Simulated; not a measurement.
## λ, α²F and ρ(T) of NaBi (P4/mmm)

Question: is the lattice of NaBi (P4/mmm) stable, and if so, what are its coupling constant and resistivity?

Calculated with an electronic-structure code; DFT PBEsol, scalar-relativistic, plane waves, PAW.

### Step 1. Set-up

It takes space group P4/mmm (No. 123, tetragonal). Conventional cell: a = 3.405 Å, b = 3.405 Å, c = 4.867 Å, α = 90.00°, β = 90.00°, γ = 90.00°. Nearest to Na lie 4 Na at 3.41 Å and 8 Bi at 3.42 Å. Nearest to Bi lie 4 Bi at 3.41 Å and 8 Na at 3.42 Å. Farther neighbours are not listed.

### Step 2. Relaxation

The structure is brought to rest under this functional.

File input.yaml:

```yaml
crystal:
  lattice:
    - [3.40520362, 0.0, 0.0]
    - [0.0, 3.40520362, 0.0]
    - [0.0, 0.0, 4.86713862]
  atoms:
    - { symbol: Na, position: [0.5, 0.5, 0.5] }
    - { symbol: Bi, position: [0.0, 0.0, 0.0] }
kpoints:
  mp_grid: { grid: [8, 8, 6] }
hamiltonian:
  xc: pbesol
scf:
  occupations: { method: gaussian, width: 0.1 }
output:
  forces: true
  stress: true
  eigenvalues: true
relax:
  adjacent_minimum: "off"
  f_tol: 0.005
  max_steps: 80
  cell: { stress_tol: 0.05 }
```

The run is started by

```bash
$ dft run input.yaml --threads 4 --pin off --max-ram 10240MiB --backend cpu --events-out ev --progress --plain --runs-dir out
```

Numbers of over 12 decimals in the logs are rounded to 6 here.

Log:

```text
Engine: dft, aarch64-unknown-linux-gnu
Pseudopotentials: kind: paw
Pseudopotential: Na, paw, valence charge 9, recommended cutoff 420 eV (normal), Na.paw
Pseudopotential: Bi, paw, valence charge 15, recommended cutoff 420 eV (normal), Bi.paw
Functional definition: PBEsol
  exchange = pbesol_x
  correlation = pbesol_c
Crystal: 2 atoms, lattice volume = 56.436 Å³
Basis set: ecut = 420 eV, 1093 PW (Γ), exchange–correlation on 48×48×72 points (8 copies of the dense FFT grid, shifted against one another)
Bands: 16, of which v1, the nominal top of the filled ones, is band 12 counted from 1 (11 counted from 0)
Symmetry: 16 space group operations
Space group: P4/mmm (ITA 123), of the structure as read, at distance tolerance 3.8e-5 Å
k-points: 60 of 384
Non-local potential: Na, projectors of the file, l = 0: 3, l = 1: 2, l = 2: 1
Non-local potential: Bi, projectors of the file, l = 0: 2, l = 1: 2, l = 2: 2, l = 3: 2
PAW form: soft (Blöchl's): semilocal exchange-correlation on the pseudo side does not see the compensation charge
PAW frozen core: Na, regenerated for the run's functional, and the local potential with it (the file was generated under x = pbe(κ = 0.804, μ = 0.219515), c = pbe(β = 0.066725))
PAW frozen core: Bi, regenerated for the run's functional, and the local potential with it (the file was generated under x = pbe(κ = 0.804, μ = 0.219515), c = pbe(β = 0.066725))
PAW one-centre angular grid: Na, 110 points (default); XC on 64 Gauss nodes
PAW one-centre angular grid: Bi, 590 points (default); XC on 64 Gauss nodes
Initial density: superposition of atomic densities (neutral atoms: chi_scale 0, normalization atom), corrected by the library's trained network
Initial wavefunctions: pseudopotential atomic-orbital guess
Functional: x = pbesol(κ = 0.804, μ = 0.123457), c = pbesol(β = 0.046)
SCF iter   1: F=—  HF=-13718.528554 eV  |F-HF|=—  |Δ(HF+E_count)|=         —  Δρ=4.16e-3  dr2=2.00e-2  ethr=1.77e-3  ⟨swp⟩=5.5  Hψ=4608  notcnv=0
preconditioner: auto → Kerker (q_TF=auto, 2.366 Å⁻¹)  [metal: Δε(μ)=0.053 eV  Ē_g=9.297 eV  σ=0.100 eV  W_gap=0.29  n_scr=14 (ndim 8)  ℏωp=12.1 eV  f_vac=0.000  D(μ)=1.03/eV (n_scr^D=2)]
SCF iter   2: F=—  HF=-13718.523192 eV  |F-HF|=—  |Δ(HF+E_count)|=   5.36e-3  Δρ=2.63e-3  dr2=1.00e-2  ethr=8.32e-5  ⟨swp⟩=1.0  Hψ=1442  notcnv=0
SCF iter   3: F=—  HF=-13718.519716 eV  |F-HF|=—  |Δ(HF+E_count)|=   3.48e-3  Δρ=8.44e-4  dr2=8.99e-4  ethr=4.19e-5  ⟨swp⟩=2.0  Hψ=1122  notcnv=0
SCF iter   4: F=—  HF=-13718.519488 eV  |F-HF|=—  |Δ(HF+E_count)|=   2.28e-4  Δρ=3.97e-4  dr2=2.25e-4  ethr=3.75e-6  ⟨swp⟩=2.2  Hψ=1377  notcnv=0
SCF iter   5: F=—  HF=-13718.519437 eV  |F-HF|=—  |Δ(HF+E_count)|=   5.11e-5  Δρ=1.29e-4  dr2=2.16e-5  ethr=9.37e-7  ⟨swp⟩=1.8  Hψ=1020  notcnv=0
SCF iter   6: F=—  HF=-13718.519392 eV  |F-HF|=—  |Δ(HF+E_count)|=   4.52e-5  Δρ=3.33e-5  dr2=1.18e-6  ethr=8.99e-8  ⟨swp⟩=2.0  Hψ=1071  notcnv=0
SCF iter   7: F=-13718.519392 eV  HF=-13718.519392 eV  |F-HF|=2.72e-8  |Δ(HF+E_count)|=   1.51e-8  Δρ=8.56e-6  dr2=7.02e-8  ethr=4.17e-10  ⟨swp⟩=5.1  Hψ=4173  notcnv=0
SCF 1 converged in 7 iterations: F = -13718.519392 eV  dr2 = 7.02e-8
  greatest PAW one-centre occupation: 0.999 electrons in one spin orbital (limit 2), on the Na atom at site 0 (counted from 0), in its partial waves of l = 0
relax step   1: F+E_penalty+E_count = -13718.51939209 eV  Δ(F+E_penalty+E_count) = +0.000e0 eV  max|allowed force component| = 5.128e-29 eV/Å  Δτ_max = 0.0000 Å  P = -0.625 GPa  Ω = 56.436 Å³  (7 SCF iters, dr2 threshold 1.00e-7 eV, accepted)
Crystal: 2 atoms, lattice volume = 55.587 Å³
Basis set: ecut = 420 eV, 1065 PW (Γ), exchange–correlation on 48×48×72 points (8 copies of the dense FFT grid, shifted against one another)
Initial density: handed on by an earlier stage of this run
Initial wavefunctions: those handed on with the density
iter 1 solved again at ethr=6.43e-7 eV; its pass at ethr=3.10e-3 eV (dr2=1.54e-4 eV) is discarded
SCF iter   1: F=—  HF=-13718.521649 eV  |F-HF|=—  |Δ(HF+E_count)|=         —  Δρ=3.87e-4  dr2=1.75e-4  ethr=6.43e-7  ⟨swp⟩=2.8  Hψ=6442  notcnv=0
preconditioner: auto → Kerker (q_TF=auto, 2.372 Å⁻¹)  [metal: Δε(μ)=0.121 eV  Ē_g=9.335 eV  σ=0.100 eV  W_gap=0.49  n_scr=14 (ndim 8)  ℏωp=12.2 eV  f_vac=0.000  D(μ)=0.83/eV (n_scr^D=2)]
SCF iter   2: F=—  HF=-13718.521579 eV  |F-HF|=—  |Δ(HF+E_count)|=   7.05e-5  Δρ=2.34e-4  dr2=8.13e-5  ethr=6.43e-7  ⟨swp⟩=1.0  Hψ=960  notcnv=0
SCF iter   3: F=—  HF=-13718.521549 eV  |F-HF|=—  |Δ(HF+E_count)|=   2.97e-5  Δρ=7.01e-5  dr2=9.99e-6  ethr=3.39e-7  ⟨swp⟩=1.9  Hψ=1060  notcnv=0
SCF iter   4: F=—  HF=-13718.521545 eV  |F-HF|=—  |Δ(HF+E_count)|=   4.15e-6  Δρ=3.22e-5  dr2=1.06e-6  ethr=4.16e-8  ⟨swp⟩=2.1  Hψ=1547  notcnv=0
SCF iter   5: F=-13718.521545 eV  HF=-13718.521545 eV  |F-HF|=1.36e-8  |Δ(HF+E_count)|=   2.16e-7  Δρ=9.88e-6  dr2=7.83e-8  ethr=8.33e-10  ⟨swp⟩=6.5  Hψ=4506  notcnv=0
SCF 2 converged in 5 iterations: F = -13718.521545 eV  dr2 = 7.83e-8
relax step   2: F+E_penalty+E_count = -13718.52154452 eV  Δ(F+E_penalty+E_count) = -2.152e-3 eV  max|allowed force component| = 1.516e-30 eV/Å  Δτ_max = 0.0000 Å  P = -0.133 GPa  Ω = 55.587 Å³  energy of the carried Pulay correction = +8.430e-5 eV  (5 SCF iters, dr2 threshold 2.00e-7 eV, accepted)
Crystal: 2 atoms, lattice volume = 55.355 Å³
iter 1 solved again at ethr=4.65e-8 eV; its pass at ethr=3.10e-3 eV (dr2=1.12e-5 eV) is discarded
SCF iter   1: F=—  HF=-13718.521710 eV  |F-HF|=—  |Δ(HF+E_count)|=         —  Δρ=1.10e-4  dr2=1.66e-5  ethr=4.65e-8  ⟨swp⟩=3.2  Hψ=6136  notcnv=0
preconditioner: auto → none  [insulator: Δε(μ)=0.128 eV  Ē_g=9.358 eV  σ=0.100 eV  W_gap=0.51  n_scr=14 (ndim 8)  ℏωp=12.2 eV  f_vac=0.000  D(μ)=0.82/eV (n_scr^D=2)  ε∞_Penn≈2.7]
SCF iter   2: F=—  HF=-13718.521672 eV  |F-HF|=—  |Δ(HF+E_count)|=   3.82e-5  Δρ=3.78e-5  dr2=3.54e-7  ethr=4.65e-8  ⟨swp⟩=2.0  Hψ=1601  notcnv=0
SCF iter   3: F=—  HF=-13718.521671 eV  |F-HF|=—  |Δ(HF+E_count)|=   1.05e-7  Δρ=1.75e-5  dr2=7.73e-8  ethr=2.64e-10  ⟨swp⟩=7.0  Hψ=4835  notcnv=0
SCF iter   4: F=-13718.521671 eV  HF=-13718.521671 eV  |F-HF|=1.95e-10  |Δ(HF+E_count)|=   5.17e-9  Δρ=1.90e-6  dr2=1.62e-9  ethr=2.64e-10  ⟨swp⟩=4.4  Hψ=2853  notcnv=0
SCF 3 converged in 4 iterations: F = -13718.521671 eV  dr2 = 1.62e-9
relax step   3: F+E_penalty+E_count = -13718.52167144 eV  Δ(F+E_penalty+E_count) = -1.269e-4 eV  max|allowed force component| = 6.508e-30 eV/Å  Δτ_max = 0.0000 Å  P = +0.000 GPa  Ω = 55.355 Å³  energy of the carried Pulay correction = +1.072e-4 eV  (4 SCF iters, dr2 threshold 6.34e-8 eV, accepted)
Initial wavefunctions: pseudopotential atomic-orbital guess (no wavefunctions were taken with the density)
iter 1 solved again at ethr=2.52e-7 eV; its pass at ethr=3.10e-3 eV (dr2=6.04e-5 eV) is discarded
SCF iter   1: F=—  HF=-13718.521586 eV  |F-HF|=—  |Δ(HF+E_count)|=         —  Δρ=1.98e-5  dr2=4.72e-8  ethr=2.52e-7  ⟨swp⟩=3.4  Hψ=7220  notcnv=0
eigensolver tolerance schedule: the retry pair's looser diagonalisation over-reported the residual by 1279.62 of it (diagonalisation noise at 0.12 of the residual, at the tolerance the schedule requests for it); recorded, not acted on — ethr = c·dr2/N_el stays at c = 1.0e-1
preconditioner: auto → none  [insulator: Δε(μ)=0.127 eV  Ē_g=9.360 eV  σ=0.100 eV  W_gap=0.51  n_scr=14 (ndim 8)  ℏωp=12.2 eV  f_vac=0.000  D(μ)=0.82/eV (n_scr^D=2)  ε∞_Penn≈2.7]
SCF iter   2: F=—  HF=-13718.521557 eV  |F-HF|=—  |Δ(HF+E_count)|=   2.97e-5  Δρ=8.83e-6  dr2=8.07e-9  ethr=1.97e-10  ⟨swp⟩=2.4  Hψ=1691  notcnv=0
SCF iter   3: F=—  HF=-13718.521557 eV  |F-HF|=—  |Δ(HF+E_count)|=   3.00e-9  Δρ=2.35e-6  dr2=7.15e-10  ethr=3.36e-11  ⟨swp⟩=1.9  Hψ=1103  notcnv=0
SCF iter   4: F=-13718.521557 eV  HF=-13718.521557 eV  |F-HF|=3.64e-12  |Δ(HF+E_count)|=  2.42e-10  Δρ=2.56e-7  dr2=1.22e-11  ethr=1.00e-12  ⟨swp⟩=6.1  Hψ=5950  notcnv=0
SCF 4 converged in 4 iterations: F = -13718.521557 eV  dr2 = 1.22e-11
relax step   4: F+E_penalty+E_count = -13718.52155651 eV  Δ(F+E_penalty+E_count) = +1.149e-4 eV  max|allowed force component| = 1.272e-29 eV/Å  Δτ_max = 0.0000 Å  P = +0.002 GPa  Ω = 55.355 Å³  stress off target by 2.43e-2 GPa  SCF on the basis re-selected at this cell (its energy is not comparable with the rows above)  (4 SCF iters)
basis re-selected at this cell: Δ(F+E_penalty+E_count) = +1.149e-4 eV, ΔP = +0.002 GPa vs the last step (what re-selecting the basis moved, of the pressure what is left beyond the Pulay correction that the steps carried, after the strain that the cell walked since its last selection, with what the two solves' SCF thresholds leave and, on support functions, any second-order correction that the steps lacked; it is no m [...]
SCF converged after 4 iterations
Free energy (F): -13718.521557 eV
Harris-Foulkes:  -13718.521557 eV  (|F-HF|=3.64e-12)
Internal energy: -13718.517454 eV  (E = F + TS)
E sigma→0 (E₀):  -13718.519505 eV
Entropy (-TS):   -0.004102 eV (-2.051 meV/atom)
Fermi energy:    7.801148 eV
--- Per-component energies (eV) ---
  E_band       = -315.174657
  E_kinetic    = 424.297910
  E_local      = -2759.684210  (includes V_loc(G=0)·N_el)
  E_nonlocal   = 676.800708
  E_hartree    = 931.785230
  E_xc         = -188.621135
  E_vxc        = -193.837010  (∫ρ·V_xc dr)
  E_paw        = -10763.121209  (= ΣΔE_a)
  E_vpaw       = -326.322003  (= ΣTr[D̂ρ^β])
  E_aug_tail   = -0.000495  (compensation charges beyond the density's cutoff)
  E_ewald      = -2040.118700
  E_core_change = 0.144446  (= ΣΔE_core)
  E_smearing   = -0.004102  (= −TS)
  E_closure    = -0.000000  (closes the sum)
  Σ components = -13718.521557   (vs F -13718.521557, Δ=0.00e0)
--- Forces (eV/Å), atoms counted from 1 ---
  atom   1  Na     0.00000000     0.00000000     0.00000000
  atom   2  Bi     0.00000000    -0.00000000     0.00000000
  max |Σ_I F_I| component: 2.50e-29 eV/Å
--- Stress (GPa, compression-positive) ---
        0.014832      -0.000000      -0.000000
       -0.000000       0.014832       0.000000
       -0.000000       0.000000      -0.024253
  P = ⅓ Tr σ = 0.0018 GPa (0.018 kbar)
--- Band table (eV; the first three rows and the last of 60) ---
  k-point 0: bands = [... 8 lower, -14.5224, -4.1698, 5.8061, 8.3041, 10.8791, 10.8791, 14.1662, 14.6696]
  k-point 1: bands = [... 8 lower, -14.5223, -4.1236, 4.9390, 9.6398, 10.9209, 10.9209, 14.2667, 14.8133]
  k-point 2: bands = [... 8 lower, -14.5220, -4.0266, 3.9406, 11.0086, 11.0086, 12.0314, 14.4909, 15.2446]
  k-point 59: bands = [... 8 lower, -14.4632, -0.8407, 5.4660, 5.4660, 7.6548, 10.8743, 11.4213, 11.4213]
--- Relaxed structure (3 steps of the walk, 3 accepted, 1 SCFs on fresh bases) ---
  F+E_penalty+E_count = -13718.52155651 eV   max|allowed force component| = 1.272e-29 eV/Å   (the final SCF, on the basis selected at the relaxed cell)
  cell:  # Å, volume = 55.3551 Å³
    - [3.381403, 0, 0]
    - [0, 3.381403, 0]
    - [0, 0, 4.841321]
  atoms:
    - { symbol: Na, position: [0.500000, 0.500000, 0.5] }
    - { symbol: Bi, position: [0, 0, 0] }
```

It took 3.2 s on 4 threads of Arm Neoverse V2, shared host; peak memory 0.38 GiB; 11 s of CPU time.

The steps of the relaxation:

```tsv
step	energy less that of the first step (eV)	largest force component (eV/Å)	pressure (GPa)	volume (Å³)
1	0.0000	0.0000	-0.62	56.44
2	-0.0022	0.0000	-0.13	55.59
3	-0.0023	0.0000	0.00	55.36
4*	-0.0022	0.0000	0.00	55.36
```

Relaxation steps marked * repeat the geometry before them on a plane-wave basis chosen anew for their cell, so energy and pressure can jump there.

The run keeps the 16 symmetry operations that it works with, so distortions that break them were not tested.

```tsv
conventional cell, symmetrised	before	after	change
a (Å)	3.405	3.381	-0.7 %
b (Å)	3.405	3.381	-0.7 %
c (Å)	4.867	4.841	-0.5 %
volume (Å³/atom)	28.22	27.68	-1.9 %
```

The relaxed structure:

```
Na Bi
1.0
     3.38140    0.00000    0.00000
     0.00000    3.38140    0.00000
     0.00000    0.00000    4.84132
Na Bi
1 1
Direct
  0.50000 0.50000 0.50000
  0.00000 0.00000 0.00000
```

This step gave:

| Item | Value |
| --- | --- |
| pressure | 0.001804 GPa |
| volume per atom | 27.68 Å³ |
| metallic on mesh | yes |
| gap on the k-mesh | 0 eV |

The largest force is now zero by symmetry and the largest stress component 0.024 GPa.

### Step 3. Relaxing tightly for phonons

No force is left; the cell is relaxed once more with another smearing and tight thresholds.

input.yaml, the sections that differ from step 2:

```yaml
crystal:
  lattice:
    - [3.3814033219, 0.0, 0.0]
    - [0.0, 3.3814033219, 0.0]
    - [0.0, 0.0, 4.8413209225]
  atoms:
    - { symbol: Na, position: [0.5, 0.5, 0.5] }
    - { symbol: Bi, position: [0.0, 0.0, 0.0] }
scf:
  occupations: { method: methfessel_paxton, width: 0.2 }
relax:
  adjacent_minimum: "off"
  f_tol: 0.001
  max_steps: 60
  cell: { stress_tol: 0.01 }
# kpoints, hamiltonian, output: as in step 2
```

Log:

```text
[the first part of the log is left out]
  E_xc         = -188.618872
  E_vxc        = -193.834330  (∫ρ·V_xc dr)
  E_paw        = -10763.123366  (= ΣΔE_a)
  E_vpaw       = -326.324941  (= ΣTr[D̂ρ^β])
  E_aug_tail   = -0.000495  (compensation charges beyond the density's cutoff)
  E_ewald      = -2040.118700
  E_core_change = 0.144446  (= ΣΔE_core)
  E_smearing   = -0.001347  (= −TS)
  E_closure    = 0.000000  (closes the sum)
  Σ components = -13718.519486   (vs F -13718.519486, Δ=0.00e0)
[...]
--- Stress (GPa, compression-positive) ---
       -0.006253       0.000000       0.000000
        0.000000      -0.006253       0.000000
        0.000000       0.000000      -0.008881
  P = ⅓ Tr σ = -0.0071 GPa (-0.071 kbar)
--- Band table (eV; the first three rows and the last of 60) ---
[...]
--- Relaxed structure (1 steps of the walk, 1 accepted, 1 SCFs on fresh bases) ---
[...]
cell:  # Å, volume = 55.3551 Å³
    - [3.3814033219, 0.0, 0.0]
    - [0.0, 3.3814033219, 0.0]
    - [0.0, 0.0, 4.8413209225]
  atoms:
    - { symbol: Na, position: [0.5, 0.5, 0.5] }
    - { symbol: Bi, position: [0.0, 0.0, 0.0] }
```

Elapsed: 1.7 s, on 4 threads; peak memory 0.37 GiB.

Little changed from the start: no atom moved by 0.005 Å and no cell edge by 0.1 %.

Numbers from this step:

```yaml
pressure: -0.007129 GPa
```

The largest force is now zero by symmetry and the largest stress component 0.0089 GPa, small enough for phonons.

### Step 4. Phonons by linear response: q 1×1×1, k 5×5×3

The zone-centre modes are the cheapest first test of the structure; they say nothing on other wavevectors.

input.yaml, the sections that differ from step 3:

```yaml
kpoints:
  mp_grid: { grid: [5, 5, 3] }
output:
  eigenvalues: true
phonons:
  method: dfpt
  qmesh: [1, 1, 1]
  temperatures: { t_max: 1000, t_step: 50 }
  qpath:
    path:
      - [[0.0, 0.0, 0.0], [0.0, 0.5, 0.0], [0.5, 0.5, 0.0], [0.0, 0.0, 0.0], [0.0, 0.0, 0.5], [0.0, 0.5, 0.5], [0.5, 0.5, 0.5], [0.0, 0.0, 0.5]]
      - [[0.0, 0.5, 0.0], [0.0, 0.5, 0.5]]
      - [[0.5, 0.5, 0.0], [0.5, 0.5, 0.5]]
    npoints: 10
# crystal, hamiltonian, scf: as in step 3
# relax: removed
```

Log:

```text
zone centre: on kpoints.mp_grid the ground state, and the responses unless they are solved on pairs of k-points, stand on 18 of the mesh's 75 k-points, reduced under 8 symmetry operations, with k and −k counted as one. Each operation leaves every solved displacement unchanged or reverses it
[...]
Crystal: 2 atoms, lattice volume = 55.355 Å³
Basis set: ecut = 420 eV, 1065 PW (Γ), exchange–correlation on 48×48×72 points (8 copies of the dense FFT grid, shifted against one another)
Bands: 16, of which v1, the nominal top of the filled ones, is band 12 counted from 1 (11 counted from 0)
Symmetry: 16 space group operations
k-points: 18 of 75 (irreducible under 8 space group operations)
[...]
SCF iter   1: F=—  HF=-13718.307403 eV  |F-HF|=—  |Δ(HF+E_count)|=         —  Δρ=3.84e-3  dr2=1.42e-2  ethr=1.77e-3  ⟨swp⟩=4.8  Hψ=1270  notcnv=0
[...]
SCF iter  11: F=-13718.302628 eV  HF=-13718.302628 eV  |F-HF|=5.46e-12  |Δ(HF+E_count)|=  9.09e-12  S|Δr|=    0.00e0  Δρ=3.87e-8  dr2=1.01e-12  ethr=1.00e-12  ⟨swp⟩=6.3  Hψ=1285  notcnv=0
SCF 1 converged in 11 iterations: F = -13718.302628 eV  dr2 = 1.01e-12
[...]
phonons: the bands overlap, so this run is a metal and interpolates without the dipole-dipole term. If the crystal is really an insulator or semiconductor, its LO-TO splitting is missing
DFPT response loops at Γ: preconditioner auto → Kerker (q_TF=auto, 2.374 Å⁻¹) (partly filled bands, converged f_vac=0.000); β = 1.00, the filter's whole step (`scf.mixing.beta` (0.50) is not read by the response loops under this deck's `scf.mixing.preconditioner`; to damp them name `kerker` or `kerker_dos`, under which they read `scf.mixing.beta`, and type it under 1.00, their step now; both keys bind the ground state too); Broyden in place of MSR1
SCF converged after 11 iterations
Stability not checked: this state was not tested for a lower state beside it, because cold or Methfessel-Paxton smearing, or corrected tetrahedra, fill the levels in a way that the test cannot read (fill_not_monotonic; see scf.lower_state_search)
Free energy (F): -13718.302628 eV
[...]
Internal energy: -13718.293888 eV  (E = F + TS)
E sigma→0 (E₀):  -13718.300443 eV
Entropy (-TS):   -0.008740 eV (-4.370 meV/atom)
Fermi energy:    7.842892 eV
[...]
--- Band table (eV; the first three rows and the last of 18) ---
  k-point 0: bands = [... 8 lower, -14.5223, -4.1908, 5.8139, 8.3324, 10.8509, 10.8509, 14.1423, 14.6578]
  k-point 1: bands = [... 8 lower, -14.5218, -4.0489, 3.9590, 10.9779, 10.9779, 12.0475, 14.4670, 15.2310]
  k-point 2: bands = [... 8 lower, -14.5203, -3.7610, 6.2751, 7.1553, 9.0324, 11.3184, 14.7619, 15.7842]
  k-point 17: bands = [... 8 lower, -14.4622, -1.3377, 5.6538, 5.6928, 7.3950, 11.5236, 11.9099, 12.0240]
--- Phonons (Γ-DFPT): 4 representative perturbations + reference, on 18 of 75 k-points (Σ response iterations 12) ---
  k mesh reduced under 8 symmetry operations, with k and −k counted as one. Each operation leaves every solved displacement unchanged or reverses it
  ASR residual: 1.703e-5 → 0.000e0 eV/Å²; symmetrization residual: 1.214e-5 eV/Å²
  ASR residual per site (eV/Å²): 8.56e-6 1.70e-5
  Γ frequencies (cm⁻¹): 0.00 0.00 0.00 101.00 101.00 168.51
--- Phonons (arbitrary-q DFPT): 1 irreducible q on the 1×1×1 mesh ---
  q = [0.0000, 0.0000, 0.0000] (star 1, of the zone-centre solve; hermiticity 1.12e-5, symmetrization 1.02e-13): -0.00 0.00 0.00 101.00 101.00 168.51
  sum rule: each row above includes the acoustic sum rule's correction from the zone centre's row sums; it moved no ω² by more than (0.32 cm⁻¹)²
  mesh force constants: q→R imaginary residual 0.00e0; ASR residual 1.703e-5 → 0.000e0 eV/Å²; symmetrization residual 2.220e-16 eV/Å²
  interpolated dispersion: 93 rows × 6 modes
  density of states and harmonic sums: on the 18×18×13 q-mesh, interpolated from the force constants of a 1×1×1 supercell (no non-analytic term)
  largest difference from the sums on the solved wave vectors: F 7.90e-1 eV, S 1.05e-3 and C_V 2.58e-4 eV/K
  zero-point energy: 0.028623 eV/cell   skipped modes (ω ≤ 0): 3   left out of the sums: 1.19e-4 of the cell's modes: C_V's classical limit lies that fraction below 3 k_B per atom; for a crystal, a wire or a layer, F and S can be off by more, and a phonons.interpolated_qmesh denser along its periods is the remedy for the sampling
```

Elapsed: 2.2 s, on 4 threads; peak memory 0.39 GiB.

The optical modes at the zone centre lie at 101 and 169 cm⁻¹.

[end of part 1 of 3]

[Logs are printed without paths, hosts, clocks, repeated set-up lines and the standing remarks that a program may print on its own settings, such as how far it seeks lower states.]

[Hosts, paths, dates, database ids (printed as entryN), source tags and the programs' standing remarks are cut or masked in the printed files.]
